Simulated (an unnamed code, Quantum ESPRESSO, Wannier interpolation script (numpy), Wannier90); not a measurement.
## FePt: Hall response at cheaper and tighter settings

Aim: repeat the whole chain for FePt with tighter settings, and see what each step buys.

Calculated with the unnamed code; PBE, plane waves, spinors with spin–orbit coupling; Wannier interpolation.

**What experiment says.** Anomalous Hall conductivity: 1267 S/cm in size; the part that does not scale with the conductivity (intrinsic and side jump) in epitaxial L1₀ films, from K. M. Seemann et al., arXiv:0811.1258 (2008).

### Step 1. Starting point

Symmetry: P4/mmm, No. 123, tetragonal system. Conventional cell: a = 2.724 Å, b = 2.724 Å, c = 3.720 Å, α = 90.00°, β = 90.00°, γ = 90.00°. Nearest to Fe lie 8 Pt at 2.68 Å and 4 Fe at 2.72 Å. Pt has 8 Fe at 2.68 Å and 4 Pt at 2.72 Å nearest. Farther neighbours are not listed.

The cell is taken from the Crystallography Open Database. 

### Step 2. SCF on spinors, the unnamed code

Anomalous and spin Hall currents need spin–orbit coupling here, so the states are spinors from the start. The run fixes the density and the energy scale for the windows of the Wannier step. With the coupling on, the direction of the moments lowers the symmetry and decides which components may be finite. A path through the zone is solved too, as a test for the model.

Starting order: parallel moments, majority spin along (0.00, 0.00, 1.00).

input.yaml

```yaml
crystal:
  lattice:
    - [2.7235, 0.0, 0.0]
    - [0.0, 2.7235, 0.0]
    - [0.0, 0.0, 3.72]
  atoms:
    - { symbol: Fe, position: [0.0, 0.0, 0.0], spin: 2.8, spin_axis: [0.0, 0.0, 1.0] }
    - { symbol: Pt, position: [0.5, 0.5, 0.5] }
kpoints:
  mp_grid: { grid: [6, 6, 5] }
  band_path:
    path:
      - [0.0, 0.0, 0.0]
      - [0.0, 0.5, 0.0]
      - [0.5, 0.5, 0.0]
      - [0.0, 0.0, 0.0]
      - [0.0, 0.0, 0.5]
      - [0.0, 0.5, 0.5]
    npoints: 15
scf:
  occupations: { method: fermi_dirac, width: 0.05 }
  n_extra_bands: 20
  max_iter: 120
hamiltonian:
  xc: pbe
  pseudopotentials: { kind: nc_fr }
magnetization:
  noncollinear: true
  spin_orbit: true
basis:
  ecutwfc: 860.0
output:
  write_bands: true
  eigenvalues: true
checkpoint:
  write: ck
```

Started as:

```console
> dft run input.yaml --threads 16 --pin off --max-ram 30720MiB --backend cpu --events-out ev --progress --plain --runs-dir out
```

Numbers of over 12 decimals in the logs are rounded to 6 here.

The log of the run:

```text
Warning: basis.ecutwfc = 860 eV is below the records' recommended 1224.512381 eV, and the density's cutoff is lower with it unless basis.ecutrho_ratio is high enough to keep the records' density cutoff: compare with a run at a higher cutoff
scf.n_extra_bands = 20 over 34 filled bands (N_el = 34.0): the run solves 54 bands
Engine: dft, x86_64-unknown-linux-gnu
Pseudopotentials: kind: nc_fr
[...]
k-point 0: bands = [... 30 lower, 20.0107, 20.1161, 20.2268, 20.6262, 21.4795, 22.4612, 22.6126, 22.6968, ... 16 higher]
  k-point 1: bands = [... 30 lower, 19.5788, 19.8983, 20.1554, 20.3719, 20.8740, 20.8960, 21.6813, 22.0836, ... 16 higher]
  k-point 2: bands = [... 30 lower, 18.9386, 19.0035, 19.1210, 19.4088, 20.0645, 20.2682, 21.0821, 21.3740, ... 16 higher]
  k-point 29: bands = [... 30 lower, 19.7320, 20.0644, 21.2733, 21.6062, 21.8084, 22.6856, 25.9653, 26.8074, ... 16 higher]
[key lines of the parts left out:]
SCF converged after 14 iterations
Magnetization: |M| = 3.3423 μB,  M = (-0.0000, +0.0000, +3.3423) μB
Free energy (F): -6969.132305 eV
Fermi energy:    20.779169 eV
```

It took 3.4 s on 16 threads of Intel Xeon 6975P-C (Granite Rapids), shared host; peak memory 1.2 GiB; 46 s of CPU time.

Numbers from this step:

- Fermi energy: 20.78 eV
- magnetization: 3.342 μB

The run ends ferromagnetic, in the typed pattern.

The cutoff lies under the one recommended for these potentials, to save time; total energies need not be converged at it.

### Step 3. Overlaps and projections

Hall sums need up to millions of k-points, far too many to solve directly. Wannier functions carry the Hamiltonian from a coarse mesh to any point. States in the frozen window are kept exactly on the mesh, and the wide outer window gives the s and p orbitals states to project on.

Trial orbitals: Fe 4s, Fe 4p, Fe 3d, Pt 6s, Pt 6p and Pt 5d (36 spinor functions). The windows are counted from the Fermi energy of the run before: outer to 43.2 eV above it, frozen to 2.0 eV.

input.yaml, the sections that differ from step 2:

```yaml
kpoints:
  mp_grid: { grid: [6, 6, 5] }
checkpoint:
  read: ck
  post_process_only: true
output:
  wannier:
    kmesh: [4, 4, 3]
    projections:
      - { species: Fe, l: s, shell: 4 }
      - { species: Fe, l: p, shell: 4 }
      - { species: Fe, l: d, shell: 3 }
      - { species: Pt, l: s, shell: 6 }
      - { species: Pt, l: p, shell: 6 }
      - { species: Pt, l: d, shell: 5 }
    seedname: w
    disentanglement: { window: [10.92, 64.03], frozen_window: [10.92, 22.78] }
# crystal, scf, hamiltonian, magnetization, basis: as in step 2
```

The log of the run:

```text
[...]
Fe: the file doesn't list 4p, so it is added from the neutral free atom
Pt: the file doesn't list 6p, so it is added from the neutral free atom
[...]
Crystal: 2 atoms, lattice volume = 27.593 Å³
Basis set: ecut = 860 eV, 1593 PW (Γ)
Bands: 54, of which v1, the nominal top of the filled ones, is band 34 counted from 1 (33 counted from 0)
Symmetry: 8 space group operations + 8 with time reversal
[...]
--- Band table (eV; the first three rows and the last of 30) ---
  k-point 0: bands = [... 30 lower, 20.0107, 20.1161, 20.2268, 20.6262, 21.4795, 22.4612, 22.6126, 22.6968, ... 16 higher]
  k-point 1: bands = [... 30 lower, 19.5788, 19.8983, 20.1554, 20.3719, 20.8740, 20.8960, 21.6813, 22.0836, ... 16 higher]
  k-point 2: bands = [... 30 lower, 18.9386, 19.0035, 19.1210, 19.4088, 20.0645, 20.2682, 21.0821, 21.3740, ... 16 higher]
  k-point 29: bands = [... 30 lower, 19.7320, 20.0644, 21.2733, 21.6062, 21.8084, 22.6856, 25.9653, 26.8074, ... 16 higher]
[key lines of the parts left out:]
Magnetization: |M| = 3.3423 μB,  M = (-0.0000, -0.0000, +3.3423) μB
Free energy (F): -6969.132305 eV
Fermi energy:    20.779169 eV
```

Elapsed: 5.3 s, on 16 threads; peak memory 1.8 GiB; 59 s of CPU time.

The run warns that some states missed the solver's threshold; the test on the path below shows whether that reached the model.

The run wrote the overlaps, projections and energies for the next step.

### Step 4. Sums over the zone

The Berry curvature peaks sharply where spin–orbit coupling splits states near the Fermi energy, so the sum is repeated on finer meshes, and a temperature smooths the occupation step.

A script picks the subspace from the projections, lowers the spread by a short descent, and takes spin and orbital operators from the orthonormalised projections. Pairs of states closer than 0.02 eV are damped in the spin and orbital sums (the key broadening serves the optics alone). Meshes are rounded to multiples of the Wannier mesh, and the results are averaged over the point group, which imposes its zeros and equalities. The tops of the windows are set anew from the energies on the Wannier mesh. Vectors are given as (σ_yz, σ_zx, σ_xy). The axis is that of the majority spin, which the programs print as a positive magnetization (up less down electrons); the magnetic moment of electrons points against their spin, so papers that count along it give the other sign.

berry.in

```
seed = w
model = projections
fermi_energy = 20.77917
temperature = 300
threads = 16
electrons = 18
moments = 0.000 0.000 2.855  0.000 0.000 0.364
meshes = 36 36 27  76 76 57  116 116 87
reduce_mesh = true
outer_window = 10.92 63.55
frozen_window = 10.92 22.78
subspace_iterations = 15
spread_steps = 150
start = atomic
broadening = 0.05
plane = -0.0 -0.5 -0.5  0 1 0  0 0 1
plane_points = 61
node_window = 0.2
node_mesh = 14
tight_binding_limit = true
bands_file = bands.tsv
path = 0 0 0  0 0.5 0  0.5 0.5 0  0 0 0  0 0 0.5  0 0.5 0.5
check_window = 1.5
```

Started as:

```console
> python berry.py berry.in
```

The log of the run:

```text
Wannier interpolation of Berry-phase quantities

 bands 88, functions 36, k-points 48 (4 4 3), neighbours 6
 states in the outer window: 62 to 71; frozen: 20 to 24
 subspace: Omega_I = 23.8653 A^2 after 15 iterations; least singular value of the projections 6.50e-02; spread descent 150 steps; share on the trial orbitals 0.9876
 total spread 30.1515 A^2
   n      centre (A)                     spread (A^2)
   1   -0.0026   -0.5941   -0.0001     0.8663
   2    0.6301   -0.0046    0.0000     0.8911
   3   -0.0003    0.0000   -0.5856     0.8627
   4   -0.0001   -0.0003    0.6149     0.9041
   5    0.5953   -0.0023   -0.0001     0.8661
   6   -0.6300    0.0046    0.0000     0.8904
[...]
sums are averaged over 16 operations of the point group (8 with time reversal)
 Fermi level of the model for 18 electrons at 300 K: 20.7701 eV (-9 meV from the typed one)

 bands on the path within 1.5 eV of the Fermi level: miss against the run's own, r.m.s. 27.8 meV, largest 253 meV (1085 levels)
 model ready after 11 s

 anomalous Hall conductivity at the Fermi level (S/cm)
   mesh            T = 0: yz          zx          xy    |  T: yz          zx          xy       seconds   points summed
   36   36   27          0.0         0.0      -758.9  |         0.0         0.0      -777.8       6.6     34992
   76   76   57          0.0         0.0      -802.3  |         0.0         0.0      -821.1       4.4     26400
  116  116   87          0.0         0.0      -783.7  |         0.0         0.0      -784.2      18.2     86400
 mesh 36 36 27: spin Hall z:xy x:yz y:zx     341.8     844.6     253.6; orbital    1420.8    1311.3    1568.7; Nernst   0.000   0.000  -0.449
 mesh 76 76 57: spin Hall z:xy x:yz y:zx     340.5     906.0     254.6; orbital    1397.9    1314.4    1567.3; Nernst   0.000   0.000  -0.180
 mesh 116 116 87: spin Hall z:xy x:yz y:zx     341.8     900.4     251.7; orbital    1394.5    1309.6    1569.1; Nernst   0.000   0.000  -0.457
 without the off-diagonal position elements, mesh 76 76 57, at T:         0.0         0.0      -843.1
 largest part removed by the averaging on the shifted mesh 36 36 27 (noise of model and mesh): ahc 5, shc 76, ohc 14

 at the Fermi level, T = 300 K: states below 18.000, density of states 1.280 /eV a cell
 anomalous Nernst conductivity yz zx xy (A/(m K)):     0.000     0.000    -0.457
 plasma energies xx yy zz (eV):    6.534    6.534    5.706
 spin moment of the model (muB):    0.000    0.000    3.330
 orbital moment about the atoms (muB):   0.0000   0.0000   0.1341
 spin Hall conductivity ((hbar/e) S/cm); rows current, columns field
   x         0.0        0.0        0.0
             0.0        0.0      900.4
             0.0     -251.7        0.0
   y         0.0        0.0     -900.4
             0.0        0.0        0.0
           251.7        0.0        0.0
   z         0.0      341.8        0.0
          -341.8        0.0        0.0
             0.0        0.0        0.0
 orbital (atom-centred) Hall conductivity ((hbar/e) S/cm); rows current, columns field
   x         0.0        0.0        0.0
             0.0        0.0     1309.6
             0.0    -1569.1        0.0
   y         0.0        0.0    -1309.6
             0.0        0.0        0.0
          1569.1        0.0        0.0
   z         0.0     1394.5        0.0
         -1394.5        0.0        0.0
             0.0        0.0        0.0
[...]
curvature map on 61 x 61 points: largest |Omega| x y z (A^2)        0.4       20.7       66.1

 touching points of neighbouring bands within 0.2 eV: 2 found (2 s; the search isn't exhaustive)
    k (fractional)              lower band  E-EF (eV)  Chern number
  -0.4229   0.3732   0.0000       16      -0.047 line or unresolved
   0.0000   0.0000   0.2174       19       0.043       -1

 done after 48 s
```

The job ended after 48 s (16 threads; peak memory 0.31 GiB; 8.3 min of CPU time).

The model follows the run's bands within 1.5 eV of the Fermi energy to 28 meV r.m.s. and 253 meV at worst, inside the 50 and 400 meV that were set as limits.

On the meshes from coarse to fine the Hall conductivity along the spin axis at 300 K reads -778, -821 and -784 S/cm. The last step changes it by about 5 %.

On the meshes from coarse to fine the spin Hall component z:xy at 300 K reads 342, 340 and 342 (hbar/e) S/cm. The last step changes it by under 1 %, so at the Fermi energy the sum has settled for this model.

T = 300 K, mesh [116, 116, 87]. Table of anomalous Hall conductivity, xy by shift of the Fermi energy, zero at the neutral filling:

shift of the Fermi energy (eV), anomalous Hall conductivity, xy (S/cm) and a bar from the least value:
```
    -1.50      -1099 ########
    -1.40      -1356 ######
    -1.35      -1380 ######
    -1.25      -1288 ######
    -1.20      -1251 #######
    -1.10      -1638 ###
    -1.00      -1925 #
    -0.95      -1861 #
    -0.85      -1985 
    -0.75      -1994 
    -0.70      -1995 
    -0.60      -1986 
    -0.55      -1700 ###
    -0.45      -1312 ######
    -0.35      -1137 ########
    -0.30      -1064 ########
    -0.20       -934 ##########
    -0.10       -844 ##########
    -0.05       -814 ###########
     0.00       -784 ###########
     0.05       -755 ###########
     0.10       -735 ###########
     0.20       -686 ############
     0.30       -610 #############
     0.35       -550 #############
     0.45       -190 ################
     0.55         81 ###################
     0.60        -18 ##################
     0.70        -72 #################
     0.75         13 ##################
     0.85        -72 #################
     0.95       -242 ################
     1.00         72 ###################
     1.10        902 ##########################
     1.20       1302 ##############################
     1.25       1250 ##############################
     1.35       1049 ############################
     1.40        949 ###########################
     1.50        633 ########################
```

T = 300 K, mesh [116, 116, 87]. Table of spin Hall conductivity, z:xy by shift of the Fermi energy, zero at the neutral filling:

```tsv
shift of the Fermi energy (eV)	spin Hall conductivity, z:xy ((hbar/e) S/cm)
-1.50	414
-1.40	610
-1.30	737
-1.20	692
-1.10	621
-1.00	665
-0.90	533
-0.80	576
-0.65	844
-0.55	888
-0.45	743
-0.35	562
-0.25	460
-0.15	399
-0.05	357
0.00	342
0.05	329
0.15	316
0.25	312
0.35	312
0.45	343
0.55	436
0.65	412
0.80	498
0.90	518
1.00	545
1.10	597
1.20	650
1.30	621
1.40	591
1.50	591
```

### Step 5. The state with spin–orbit coupling, the unnamed code

The chain is run anew with the cutoff, the self-consistent mesh, the Wannier mesh and the top of the frozen window raised together, so their effects aren't told apart.

Starting order: parallel moments, majority spin along (0.00, 0.00, 1.00).

input.yaml, the sections that differ from step 3:

```yaml
kpoints:
  mp_grid: { grid: [8, 8, 6] }
  band_path:
    path:
      - [0.0, 0.0, 0.0]
      - [0.0, 0.5, 0.0]
      - [0.5, 0.5, 0.0]
      - [0.0, 0.0, 0.0]
      - [0.0, 0.0, 0.5]
      - [0.0, 0.5, 0.5]
    npoints: 15
basis:
  ecutwfc: 980.0
output:
  write_bands: true
  eigenvalues: true
checkpoint:
  write: ck
# crystal, scf, hamiltonian, magnetization: as in step 3
```

Started as:

```console
> dft run input.yaml --threads 16 --pin off --max-ram 30720MiB --backend cpu --events-out ev --progress --plain --runs-dir out
```

The log of the run:

```text
[...]
Crystal: 2 atoms, lattice volume = 27.593 Å³
Basis set: ecut = 980 eV, 1907 PW (Γ)
Bands: 54, of which v1, the nominal top of the filled ones, is band 34 counted from 1 (33 counted from 0)
Symmetry: 8 space group operations + 8 with time reversal
[...]
k-points: 60 of 384 (time reversal used)
[...]
k-point 0: bands = [... 30 lower, 19.9926, 20.1445, 20.2399, 20.6189, 21.4630, 22.4207, 22.5460, 22.6601, ... 16 higher]
  k-point 1: bands = [... 30 lower, 19.6483, 19.9846, 20.1893, 20.4261, 21.1182, 21.3476, 21.8889, 22.1698, ... 16 higher]
  k-point 2: bands = [... 30 lower, 19.2569, 19.2696, 19.5425, 19.5760, 20.1016, 20.2867, 21.1958, 21.5480, ... 16 higher]
  k-point 59: bands = [... 30 lower, 19.4808, 19.5554, 21.2822, 21.6203, 21.6886, 22.5847, 26.5475, 27.3061, ... 16 higher]
[key lines of the parts left out:]
SCF converged after 13 iterations
Magnetization: |M| = 3.3585 μB,  M = (-0.0000, +0.0000, +3.3585) μB
Free energy (F): -6970.210469 eV
Fermi energy:    20.689372 eV
```

The job ended after 6 s (16 threads; peak memory 1.5 GiB).

Read from the output:

```yaml
fermi_energy: 20.69 eV
magnetization: 3.359 μB
```

The run ends ferromagnetic, in the typed pattern.

Against the run before, the free energy moves by -539 meV an atom.

### Step 6. Overlaps and projections

The Wannier step is made anew for this run.

Trial orbitals: Fe 4s, Fe 4p, Fe 3d, Pt 6s, Pt 6p and Pt 5d (36 spinor functions). The windows are counted from the Fermi energy of the run before: outer to 43.2 eV above it, frozen to 3.0 eV.

input.yaml, the sections that differ from step 5:

```yaml
kpoints:
  mp_grid: { grid: [8, 8, 6] }
checkpoint:
  read: ck
  post_process_only: true
output:
  wannier:
    kmesh: [5, 5, 4]
    projections:
      - { species: Fe, l: s, shell: 4 }
      - { species: Fe, l: p, shell: 4 }
      - { species: Fe, l: d, shell: 3 }
      - { species: Pt, l: s, shell: 6 }
      - { species: Pt, l: p, shell: 6 }
      - { species: Pt, l: d, shell: 5 }
    seedname: w
    disentanglement: { window: [10.92, 63.94], frozen_window: [10.92, 23.69] }
# crystal, scf, hamiltonian, magnetization, basis: as in step 5
```

The log of the run:

```text
[...]
Fe: the file doesn't list 4p, so it is added from the neutral free atom
Pt: the file doesn't list 6p, so it is added from the neutral free atom
[...]
Crystal: 2 atoms, lattice volume = 27.593 Å³
Basis set: ecut = 980 eV, 1907 PW (Γ)
Bands: 54, of which v1, the nominal top of the filled ones, is band 34 counted from 1 (33 counted from 0)
Symmetry: 8 space group operations + 8 with time reversal
[...]
--- Band table (eV; the first three rows and the last of 60) ---
  k-point 0: bands = [... 30 lower, 19.9926, 20.1445, 20.2399, 20.6189, 21.4630, 22.4207, 22.5460, 22.6601, ... 16 higher]
  k-point 1: bands = [... 30 lower, 19.6483, 19.9846, 20.1893, 20.4261, 21.1182, 21.3476, 21.8889, 22.1698, ... 16 higher]
  k-point 2: bands = [... 30 lower, 19.2569, 19.2696, 19.5425, 19.5760, 20.1016, 20.2867, 21.1958, 21.5480, ... 16 higher]
  k-point 59: bands = [... 30 lower, 19.4808, 19.5554, 21.2822, 21.6203, 21.6886, 22.5847, 26.5475, 27.3061, ... 16 higher]
[key lines of the parts left out:]
Magnetization: |M| = 3.3585 μB,  M = (-0.0000, +0.0000, +3.3585) μB
Free energy (F): -6970.210469 eV
Fermi energy:    20.689372 eV
```

Elapsed: 9.7 s, on 16 threads; peak memory 2.4 GiB.

The run warns that some states missed the solver's threshold; the test on the path below shows whether that reached the model.

The run wrote the overlaps, projections and energies for the next step.

(Part 1 of 2 ends here.)

[Logs and program files are shortened in this print: banners, set-up blocks, solver, clock and traceback lines can be left out without a mark of their own.]

[Logs are printed without paths, hosts, clocks, repeated set-up lines and the standing remarks that a program may print on its own settings, such as how far it seeks lower states.]

[Hosts, paths, dates, database ids (printed as entryN), source tags and the programs' standing remarks are cut or masked in the printed files.]

[Where a cell is said to come from a database of computed structures, the database is the Materials Project.]

[Lattice constants of own cells that a recipe calls measured were typed without a cited source.]

[This study's Quantum ESPRESSO runs used version 7.5.]
